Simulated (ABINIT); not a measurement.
Two runs on PtSe2 (P-3m1).

```xyz
3
Lattice="3.7173 0.0000 0.0000 -1.8587 3.2193 0.0000 0.0000 0.0000 5.8201" Properties=species:S:1:pos:R:3 pbc="T T T"
Pt    0.0000    0.0000    0.0000
Se    1.8587    1.0731    4.5083
Se    0.0000    2.1462    1.3118
```

The cell and positions are those that the Materials Project relaxed with its own functionals (PBE, PBE+U or r2SCAN), kept fixed. Spin-orbit coupling is left out unless a run names it.

The first (ABINIT, G0W0 on PBE, norm-conserving files, 3×3×2 mesh, 83 bands, screening to 68.6 eV, Godby-Needs plasmon pole) moved the gap on the mesh from 0.74 eV to 1.44 eV.

What gap does the second give (ABINIT, G0W0 on PBE, norm-conserving files, 3×3×2 mesh, 219 bands, screening to 164.9 eV, Godby-Needs plasmon pole)?

1.54 eV, that is +0.10 eV from the first. More bands and a higher cutoff deepen the correlation part, unequally for the two edges.

A denser mesh or path gives a starting gap of 0.60 eV: the GW mesh misses a band edge, so its gaps are not the fundamental one.

The 3×3×2 mesh is coarse for this cell, which bears on the long-range parts of exchange and screening.

Wall times in the study that this comes from, which may hold more runs than are used here (ABINIT, PBE, PtSe2, 3 atoms, cutoff 48 Ha), all on 4 MPI ranks of Arm Neoverse V2, shared host:

| run | k-mesh | bands | screening cutoff | frequencies | wall time |
| --- | --- | --- | --- | --- | --- |
| SCF | 6×6×4 | – | – | – | 90 s |
| states at fixed density | 3×3×2 | 476 | – | – | 8.7 min |
| screening | 3×3×2 | 83 | 2.5 Ha | plasmon pole | 22 s |
| G0W0 self-energy | 3×3×2 | 83 | 2.5 Ha | plasmon pole | 6.5 s |
| screening | 3×3×2 | 219 | 6.1 Ha | plasmon pole | 91 s |
| G0W0 self-energy | 3×3×2 | 219 | 6.1 Ha | plasmon pole | 33 s |

Each time is that of one step. Some steps read the files of earlier runs, which need not all be listed here.

[Paths, hosts, dates, memory and timing lines, banners, echoed tables and standing remarks are left out of the program output.]

[Logs are printed without paths, hosts, clocks, repeated set-up lines and the standing remarks that a program may print on its own settings, such as how far it seeks lower states.]

[Runs of the session that timed out or met a known fault of the program may be left out.]

[Hosts, paths, dates, database ids (printed as entryN), source tags and the programs' standing remarks are cut or masked in the printed files.]

[G0W0 gaps are taken among the corrected bands and points alone; a level outside them can change the order at an edge.]

[Where the unnamed code stands beside ABINIT at settings called matched, ABINIT's density can come from a denser mesh and the files from another edition; pairs whose starting gaps differed by over 0.03 eV were left out, so agreement reads better than it is.]
